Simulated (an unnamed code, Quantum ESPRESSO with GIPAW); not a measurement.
# 77Se and 125Te NMR of substituted BeTe

The structure was built from a prototype and need not be the compound's stable phase.

Which local units give which NMR lines? A small periodic model is made and every site computed. The system is Be8Se5Te3, made from BeTe: 5 of 8 Te replaced by Se at random.

## (1) Relaxing the model

NMR parameters follow bond lengths and angles closely, so the start is relaxed by DFT first. Cell and atoms are free.

This step: DFT, PBE, plane-wave PAW, default files, scalar-relativistic, relaxation (unnamed code).

input.yaml reads:

```yaml
crystal:
  lattice:
    - [0.0, 5.372066, 5.372066]
    - [5.372066, 0.0, 5.372066]
    - [5.372066, 5.372066, 0.0]
  atoms:
    - { symbol: Be, position: [0.992992, 0.991203, 0.007969] }
    - { symbol: Be, position: [0.99906, 0.99046, 0.502415] }
    - { symbol: Be, position: [0.001968, 0.501439, 0.997937] }
    - { symbol: Be, position: [0.000325, 0.493592, 0.504382] }
    - { symbol: Be, position: [0.496279, 0.00664, 0.992756] }
    - { symbol: Be, position: [0.504977, 0.994916, 0.505348] }
    - { symbol: Be, position: [0.502251, 0.49928, 0.999283] }
    - { symbol: Be, position: [0.508567, 0.496107, 0.494022] }
    - { symbol: Se, position: [0.374901, 0.370843, 0.375764] }
    - { symbol: Se, position: [0.367712, 0.377796, 0.878191] }
    - { symbol: Se, position: [0.881199, 0.372527, 0.369015] }
    - { symbol: Se, position: [0.871886, 0.374678, 0.879978] }
    - { symbol: Se, position: [0.880824, 0.864724, 0.881245] }
    - { symbol: Te, position: [0.37339, 0.87466, 0.380949] }
    - { symbol: Te, position: [0.376523, 0.884647, 0.864552] }
    - { symbol: Te, position: [0.878518, 0.870216, 0.369756] }
kpoints:
  mp_grid: { grid: [2, 2, 2] }
scf:
  occupations: { method: fermi_dirac, width: 0.05 }
hamiltonian:
  xc: pbe
output:
  forces: true
  stress: true
relax:
  f_tol: 0.03
  max_steps: 100
  escape_saddle: false
  cell: { stress_tol: 0.3, fix: [] }
```

Run with:

```
$ dft run input.yaml --threads 4 --pin off --max-ram 8192MiB --backend cpu --events-out ev --progress --plain --runs-dir out
```

Numbers of over 12 decimals in the logs are rounded to 6 here.

The program printed:

```text
Engine: dft, x86_64-unknown-linux-gnu
Pseudopotentials: kind: paw
Pseudopotential: Be, paw, valence charge 2, recommended cutoff 420 eV (normal), Be.paw
Pseudopotential: Se, paw, valence charge 16, recommended cutoff 420 eV (normal), Se.paw
Pseudopotential: Te, paw, valence charge 16, recommended cutoff 420 eV (normal), Te.paw
Functional definition: PBE
  parameter kappa = 0.804
  parameter beta = 0.066725
  exchange = pbe_x(kappa = kappa, mu = beta*pi^2/3)
  correlation = pbe_c(beta = beta)
Crystal: 16 atoms, lattice volume = 310.066 Å³
Basis set: ecut = 420 eV, 5985 PW (Γ), exchange–correlation on 108×108×108 points (8 copies of the dense FFT grid, shifted against one another)
Bands: 88, of which v1, the nominal top of the filled ones, is band 72 counted from 1 (71 counted from 0)
Symmetry: 1 space group operations
Space group: P1 (ITA 1), of the structure as read, at distance tolerance 6.8e-5 Å
k-points: 8
Non-local potential: Be, projectors of the file, l = 0: 2, l = 1: 2, l = 2: 1
Non-local potential: Se, projectors of the file, l = 0: 2, l = 1: 2, l = 2: 3, l = 3: 1
Non-local potential: Te, projectors of the file, l = 0: 2, l = 1: 2, l = 2: 2, l = 3: 2
PAW form: soft (Blöchl's): semilocal exchange-correlation on the pseudo side does not see the compensation charge
PAW one-centre angular grid: Be, 110 points (default); XC on 64 Gauss nodes
PAW one-centre angular grid: Se, 590 points (default); XC on 64 Gauss nodes
PAW one-centre angular grid: Te, 590 points (default); XC on 64 Gauss nodes
Initial density: superposition of atomic densities (neutral atoms: chi_scale 0, normalization atom), corrected by the library's trained network
Initial wavefunctions: pseudopotential atomic-orbital guess
Functional: x = pbe(κ = 0.804, μ = 0.219515), c = pbe(β = 0.066725)
SCF iter   1: F=—  HF=-49035.681642 eV  |F-HF|=—  |Δ(HF+E_count)|=         —  Δρ=1.38e-3  dr2=1.42e-2  ethr=1.77e-3  ⟨swp⟩=12.2  Hψ=3705  notcnv=0  defer=10
preconditioner: auto → Resta (q_TF=auto, 2.401 Å⁻¹)  ε∞=3.9  [insulator: Δε(μ)=2.038 eV  Ē_g=9.846 eV  σ=0.050 eV  W_gap=1.00  n_scr=64 (ndim 8)  ℏωp=16.9 eV  f_vac=0.013  D(μ)=0.00/eV (n_scr^D=0)  ε∞_Penn≈3.9]
SCF iter   2: F=—  HF=-49035.678828 eV  |F-HF|=—  |Δ(HF+E_count)|=   2.81e-3  Δρ=7.23e-4  dr2=3.97e-3  ethr=9.85e-6  ⟨swp⟩=2.0  Hψ=992  notcnv=0  defer=43
SCF iter   3: F=—  HF=-49035.678081 eV  |F-HF|=—  |Δ(HF+E_count)|=   7.47e-4  Δρ=2.12e-4  dr2=3.93e-4  ethr=2.75e-6  ⟨swp⟩=2.9  Hψ=1212  notcnv=0  defer=43
SCF iter   4: F=—  HF=-49035.677960 eV  |F-HF|=—  |Δ(HF+E_count)|=   1.21e-4  Δρ=1.04e-4  dr2=4.67e-5  ethr=2.73e-7  ⟨swp⟩=2.0  Hψ=1212  notcnv=0  defer=43
SCF iter   5: F=—  HF=-49035.677937 eV  |F-HF|=—  |Δ(HF+E_count)|=   2.35e-5  Δρ=2.85e-5  dr2=3.02e-6  ethr=3.24e-8  ⟨swp⟩=2.0  Hψ=860  notcnv=0  defer=43
SCF iter   6: F=—  HF=-49035.677940 eV  |F-HF|=—  |Δ(HF+E_count)|=   3.34e-6  Δρ=8.70e-6  dr2=2.95e-7  ethr=2.10e-9  ⟨swp⟩=2.0  Hψ=1012  notcnv=0  defer=43
SCF iter   7: F=-49035.677941 eV  HF=-49035.677941 eV  |F-HF|=3.39e-8  |Δ(HF+E_count)|=   4.54e-7  Δρ=2.37e-6  dr2=2.07e-8  ethr=6.94e-11  ⟨swp⟩=5.0  Hψ=2553  notcnv=0
SCF 1 converged in 7 iterations: F = -49035.677941 eV  dr2 = 2.07e-8
[...]
relax step   1: F+E_penalty+E_count = -49035.67794065 eV  Δ(F+E_penalty+E_count) = +0.000e0 eV  max|allowed force component| = 1.361e0 eV/Å  Δτ_max = 0.0000 Å  P = +1.151 GPa  Ω = 310.066 Å³  (7 SCF iters, dr2 threshold 1.00e-7 eV, accepted)
[...]
relax step   2: F+E_penalty+E_count = -49036.19143358 eV  Δ(F+E_penalty+E_count) = -5.135e-1 eV  max|allowed force component| = 5.353e-1 eV/Å  Δτ_max = 0.1822 Å  P = -0.587 GPa  Ω = 314.015 Å³  energy of the carried Pulay correction = -4.390e-4 eV  (7 SCF iters, dr2 threshold 1.60e-6 eV, accepted)
[...]
relax step   4: F+E_penalty+E_count = -49036.30475826 eV  Δ(F+E_penalty+E_count) = -2.152e-4 eV  max|allowed force component| = 1.853e-2 eV/Å  Δτ_max = 0.0000 Å  P = +0.041 GPa  Ω = 311.635 Å³  stress off target by 1.26e-1 GPa  SCF on the basis re-selected at this cell (its energy is not comparable with the rows above)  (5 SCF iters)
basis re-selected at this cell: Δ(F+E_penalty+E_count) = -2.152e-4 eV, ΔP = -0.000 GPa vs the last step (what re-selecting the basis moved, of the pressure what is left beyond the Pulay correction that the steps carried, after the strain that the cell walked since its last selection, with what the two solves' SCF thresholds leave and, on support functions, any second-order correction that the steps lacked; it is no m [...]
SCF converged after 5 iterations
Free energy (F): -49036.304758 eV
Harris-Foulkes:  -49036.304758 eV  (|F-HF|=3.19e-9)
Internal energy: -49036.304758 eV  (E = F + TS)
E sigma→0 (E₀):  -49036.304758 eV
Fermi energy:    8.199916 eV
--- Per-component energies (eV) ---
  E_band       = -2751.720493
  E_kinetic    = 1291.787311
  E_local      = -17011.511164  (includes V_loc(G=0)·N_el)
  E_nonlocal   = -3874.089774
  E_hartree    = 8933.319200
  E_xc         = -1048.482659
  E_vxc        = -965.710751  (∫ρ·V_xc dr)
  E_paw        = -24021.563737  (= ΣΔE_a)
  E_vpaw       = -58.830726  (= ΣTr[D̂ρ^β])
  E_aug_tail   = -0.003617  (compensation charges beyond the density's cutoff)
  E_ewald      = -13305.760318
  E_smearing   = -0.000000  (= −TS)
  E_closure    = -0.000000  (closes the sum)
  Σ components = -49036.304758   (vs F -49036.304758, Δ=0.00e0)
--- Forces (eV/Å), atoms counted from 1 ---
  atom   1  Be     0.00015096    -0.00831530    -0.00192297
  atom   2  Be     0.01260384     0.00198709    -0.00506201
  atom   3  Be    -0.00272032    -0.00029629    -0.00296260
  atom   4  Be    -0.00407126     0.00286925     0.00557721
  atom   5  Be    -0.01116422     0.00730572     0.00972925
  atom   6  Be     0.00476726    -0.00862217     0.00868502
  atom   7  Be     0.00647822    -0.00309778    -0.00662554
  atom   8  Be     0.00571067    -0.00166159     0.00023145
  atom   9  Se     0.00225357    -0.00305213     0.00344415
  atom  10  Se     0.00270728    -0.00699818     0.00269926
  atom  11  Se     0.00168226    -0.00523805     0.00640491
  atom  12  Se     0.00693533     0.00001891     0.00565111
  atom  13  Se    -0.00011962     0.00063035    -0.00451611
  atom  14  Te    -0.00399257     0.01709906    -0.00366755
  atom  15  Te    -0.01852920     0.00481905    -0.00021726
  atom  16  Te    -0.00269107     0.00255263    -0.01744660
  max |Σ_I F_I| component: 1.72e-6 eV/Å
--- Stress (GPa, compression-positive) ---
        0.063258      -0.062825       0.019495
       -0.062825       0.038357      -0.030820
        0.019495      -0.030820       0.021207
  P = ⅓ Tr σ = 0.0409 GPa (0.409 kbar)
--- Relaxed structure (3 steps of the walk, 3 accepted, 1 SCFs on fresh bases) ---
  F+E_penalty+E_count = -49036.30475826 eV   max|allowed force component| = 1.853e-2 eV/Å   (the final SCF, on the basis selected at the relaxed cell)
  cell:  # Å, volume = 311.6346 Å³
    - [0.00204139, 5.383866, 5.385169]
    - [5.377398, 0.00659441, 5.380616]
    - [5.383446, 5.385361, 0.000546513]
  atoms:
    - { symbol: Be, position: [0.989777, 1.008724, -0.010676] }
    - { symbol: Be, position: [0.989995, 1.008731, 0.510711] }
    - { symbol: Be, position: [0.00148007, 0.495690, 1.000928] }
    - { symbol: Be, position: [0.00462358, 0.481950, 0.506119] }
    - { symbol: Be, position: [0.511006, 0.00915409, 0.989480] }
    - { symbol: Be, position: [0.494850, 1.014969, 0.494687] }
    - { symbol: Be, position: [0.506871, 0.481904, 1.004258] }
    - { symbol: Be, position: [0.506619, 0.481750, 0.505938] }
    - { symbol: Se, position: [0.375648, 0.372762, 0.375208] }
    - { symbol: Se, position: [0.376949, 0.371932, 0.875089] }
    - { symbol: Se, position: [0.875623, 0.371668, 0.376409] }
    - { symbol: Se, position: [0.875722, 0.371686, 0.875047] }
    - { symbol: Se, position: [0.875335, 0.873758, 0.874804] }
    - { symbol: Te, position: [0.375677, 0.872965, 0.375126] }
    - { symbol: Te, position: [0.375488, 0.873056, 0.875394] }
    - { symbol: Te, position: [0.875709, 0.873030, 0.375040] }
```

The job ended after 8.8 s (4 threads of Intel Xeon Platinum 8488C (Sapphire Rapids), shared host; peak memory 1.1 GiB).

The steps of the relaxation:

| step | energy less that of the first step (eV) | largest force component (eV/Å) | pressure (GPa) | volume (Å³) |
| --- | --- | --- | --- | --- |
| 1 | 0.0000 | 1.3615 | 1.15 | 310.07 |
| 2 | -0.5135 | 0.5353 | -0.59 | 314.01 |
| 3 | -0.6266 | 0.0185 | 0.04 | 311.63 |
| 4* | -0.6268 | 0.0185 | 0.04 | 311.63 |

Relaxation steps marked * repeat the geometry before them on a plane-wave basis chosen anew for their cell, so energy and pressure can jump there.

| cell as run | before | after | change |
| --- | --- | --- | --- |
| a (Å) | 7.597 | 7.615 | +0.2 % |
| b (Å) | 7.597 | 7.607 | +0.1 % |
| c (Å) | 7.597 | 7.615 | +0.2 % |
| α (°) | 60.00 | 59.97 | -0.0 % |
| β (°) | 60.00 | 59.98 | -0.0 % |
| γ (°) | 60.00 | 59.93 | -0.1 % |
| volume (Å³/atom) | 19.38 | 19.48 | +0.5 % |

The atoms that moved most (Å, as changes of fractional coordinates times the final cell):

| atom | dx | dy | dz | length |
| --- | --- | --- | --- | --- |
| Be2 | 0.143 | -0.004 | 0.049 | 0.151 |
| Be1 | -0.006 | -0.118 | 0.077 | 0.141 |
| Be6 | 0.050 | -0.112 | 0.053 | 0.134 |
| Be5 | -0.004 | 0.062 | 0.093 | 0.112 |
| Be7 | -0.067 | 0.052 | -0.069 | 0.109 |
| Be8 | -0.013 | 0.054 | -0.088 | 0.104 |
| Te15 | -0.004 | 0.053 | -0.068 | 0.086 |
| Be4 | -0.053 | 0.032 | -0.039 | 0.074 |

Final coordinates:

```xyz
16
Lattice="0.0020 5.3839 5.3852 5.3774 0.0066 5.3806 5.3834 5.3854 0.0005" Properties=species:S:1:pos:R:3 pbc="T T T"
Be    5.3689    5.2780   10.7577
Be    8.1758    8.0870   10.7592
Be    8.0540    5.4016    2.6756
Be    5.3163    2.7537    2.6184
Be    5.3771    8.0800    2.8016
Be    8.1220    5.3350    8.1263
Be    7.9988    8.1404    5.3231
Be    5.3153    5.4554    5.3206
Se    4.0252    4.0455    4.0288
Se    6.7118    6.7446    4.0316
Se    4.0268    6.7438    6.7154
Se    6.7113    9.4297    6.7163
Se    9.4098    9.4296    9.4157
Te    6.7145    4.0485    6.7204
Te    9.4082    6.7416    6.7201
Te    6.7154    6.7402    9.4135
```

## (2) Field gradients

Nuclei with spin above ½ feel the field gradient, which sets the width and offset of their lines. It is a ground-state property, so one SCF run gives it.

This step: DFT, PBE, plane waves, default PAW files, scalar-relativistic, field gradients, on the relaxed atoms.

input.yaml reads:

```yaml
crystal:
  lattice:
    - [0.00204139, 5.38386574, 5.38516891]
    - [5.37739825, 0.00659441, 5.38061589]
    - [5.38344615, 5.38536062, 0.00054651]
  atoms:
    - { symbol: Be, position: [0.98977691, 1.00872419, -0.01067573] }
    - { symbol: Be, position: [0.98999467, 1.00873072, 0.51071104] }
[... 8 atom lines left out ...]
    - { symbol: Se, position: [0.8756232, 0.37166796, 0.37640888] }
    - { symbol: Se, position: [0.87572229, 0.37168586, 0.87504741] }
    - { symbol: Se, position: [0.87533528, 0.87375811, 0.87480402] }
    - { symbol: Te, position: [0.37567677, 0.87296467, 0.3751261] }
    - { symbol: Te, position: [0.37548777, 0.87305631, 0.8753944] }
    - { symbol: Te, position: [0.87570949, 0.87302953, 0.37503966] }
kpoints:
  mp_grid: { grid: [3, 3, 3] }
scf:
  occupations: { method: fixed }
hamiltonian:
  xc: pbe
  pseudopotentials: { kind: paw, frozen_core: stored }
output:
  forces: true
  stress: true
  efg: { quadrupole_moments_barn: { Be: 0.05288 } }
```

Run with:

```
$ dft run input.yaml --threads 2 --pin off --max-ram 5120MiB --backend cpu --events-out ev --progress --plain --runs-dir out
```

The program printed:

```text
[... set-up, SCF cycles and energies left out ...]
--- PAW observables at the nuclei: V_zz in 10²¹ V/m², potentials from the cell's mean, atoms counted from 1 ---
  atom   1  Be V_zz =    -0.032150   η = 0.2776   by run symmetry: allowed   C_q = -0.0411 MHz
            electrostatic potential = -241.748511 V   contact ρ = none
  atom   2  Be V_zz =    -0.033431   η = 0.4033   by run symmetry: allowed   C_q = -0.0427 MHz
            electrostatic potential = -241.749217 V   contact ρ = none
  atom   3  Be V_zz =    +0.015272   η = 0.2594   by run symmetry: allowed   C_q = +0.0195 MHz
            electrostatic potential = -240.651139 V   contact ρ = none
  atom   4  Be V_zz =    -0.040612   η = 0.4147   by run symmetry: allowed   C_q = -0.0519 MHz
            electrostatic potential = -241.220035 V   contact ρ = none
  atom   5  Be V_zz =    -0.031642   η = 0.5188   by run symmetry: allowed   C_q = -0.0405 MHz
            electrostatic potential = -241.748218 V   contact ρ = none
  atom   6  Be V_zz =    +0.008119   η = 0.2614   by run symmetry: allowed   C_q = +0.0104 MHz
            electrostatic potential = -242.241998 V   contact ρ = none
  atom   7  Be V_zz =    -0.038635   η = 0.5123   by run symmetry: allowed   C_q = -0.0494 MHz
            electrostatic potential = -241.219985 V   contact ρ = none
  atom   8  Be V_zz =    -0.037714   η = 0.3645   by run symmetry: allowed   C_q = -0.0482 MHz
            electrostatic potential = -241.219202 V   contact ρ = none
  atom   9  Se V_zz =    -3.582871   η = 0.0068   by run symmetry: allowed
            electrostatic potential = -4709.220876 V   contact ρ = none
  atom  10  Se V_zz =    -3.368936   η = 0.4952   by run symmetry: allowed
            electrostatic potential = -4709.162013 V   contact ρ = none
  atom  11  Se V_zz =    -3.393008   η = 0.5008   by run symmetry: allowed
            electrostatic potential = -4709.161858 V   contact ρ = none
  atom  12  Se V_zz =    -3.378384   η = 0.5127   by run symmetry: allowed
            electrostatic potential = -4709.161559 V   contact ρ = none
  atom  13  Se V_zz =    +3.524980   η = 0.0061   by run symmetry: allowed
            electrostatic potential = -4709.214574 V   contact ρ = none
  atom  14  Te V_zz =    -4.674014   η = 0.5160   by run symmetry: allowed
            electrostatic potential = -8645.954833 V   contact ρ = none
  atom  15  Te V_zz =    -4.717023   η = 0.5031   by run symmetry: allowed
            electrostatic potential = -8645.954851 V   contact ρ = none
  atom  16  Te V_zz =    -4.720994   η = 0.4938   by run symmetry: allowed
            electrostatic potential = -8645.954705 V   contact ρ = none
```

Elapsed: 18 s, on 2 threads of Intel Xeon at 2.30GHz, shared host; peak memory 0.8 GiB; 31 s of CPU time.

The largest coupling is 0.1 MHz, on Be4 (Be[4] Se3Te).

(Part 1 of 2 ends here.)

[Banner, clock, file and message-heading lines were taken out of the pw.x and gipaw.x logs.]

[Logs are printed without paths, hosts, clocks, repeated set-up lines and the standing remarks that a program may print on its own settings, such as how far it seeks lower states.]

[Hosts, paths, dates, database ids (printed as entryN), source tags and the programs' standing remarks are cut or masked in the printed files.]

[Where a shifted k mesh is named, it is that of the shielding runs; field gradients and relaxations by the unnamed code can have run on the unshifted mesh.]

[This study's Quantum ESPRESSO runs used a patched development version (8.0dev).]
